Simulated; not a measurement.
Records of electronic-structure calculations.

```cif
data_re
_symmetry_space_group_name_H-M 'P6_3/mmc'
_symmetry_Int_Tables_number 194
_cell_length_a 2.7508
_cell_length_b 2.7508
_cell_length_c 4.4414
_cell_angle_alpha 90.000
_cell_angle_beta 90.000
_cell_angle_gamma 120.000
_cell_volume 29.10
loop_
_atom_site_label
_atom_site_type_symbol
_atom_site_symmetry_multiplicity
_atom_site_Wyckoff_symbol
_atom_site_fract_x
_atom_site_fract_y
_atom_site_fract_z
_atom_site_occupancy
Re1 Re 2 c 0.33333 0.66667 0.25000 1
_calc_subject 'Re (P6_3/mmc, 2 atoms in the cell): from the cell to its phonons'
_calc_method 'DFT PBEsol, scalar-relativistic, plane waves, PAW; PAW set soft_1'
_calc_program 'unnamed code'
_calc_settings_of_one_run 'cutoff 420 eV, 21×21×12 k-mesh, 3×3×2 q-mesh, Methfessel-Paxton occupations, smearing width 0.2 eV, PAW set soft 1'
_calc_cost '4 runs, 10 min in all on 4 threads of Intel Xeon at 2.50GHz (Skylake/Cascade Lake), shared host (the runs of this entry)'
_calc_notes 'With no gap, or one that is small against the smearing, the frequencies hang on the k mesh and the smearing, most of all near Kohn anomalies. Spin-orbit coupling is left out, which can matter for the heavy elements here. The PAW files were made for PBE and serve the other functionals too. The q mesh stands for a supercell only 8.3 Å across, so branches between the solved wavevectors are rough. These are harmonic frequencies at zero temperature: anharmonic shifts, linewidths and thermal expansion are left out.'
_calc_space_group_after_relaxation_within_0p01_a 'P6_3/mmc'
_calc_volume_per_atom '14.6 Å³'
_calc_electronic_character 'no gap on this mesh'
_calc_highest_optical_mode_at_the_zone_centre_no_lo_to_term '117 cm⁻¹'
_calc_lowest_optical_zone_centre_mode '87.8 cm⁻¹'
_calc_lowest_mode_on_the_q_mesh_acoustic_modes_at_gamma_apart '47.9 cm⁻¹'
_calc_highest_frequency_on_the_path_or_at_a_solved_wavevector '211 cm⁻¹'
_calc_zero_point_energy_per_atom '25.9 meV'
_calc_heat_capacity_at_300_k '24.0 J/(mol atoms K)'
_calc_vibrational_entropy_at_300_k '36.4 J/(mol atoms K)'
_calc_debye_temperature_second_moment '268 K'
_calc_imaginary_modes_on_the_3x3x2_q_mesh 'none'
```

[Logs are printed without paths, hosts, clocks, repeated set-up lines and the standing remarks that a program may print on its own settings, such as how far it seeks lower states.]

[Hosts, paths, dates, database ids (printed as entryN), source tags and the programs' standing remarks are cut or masked in the printed files.]
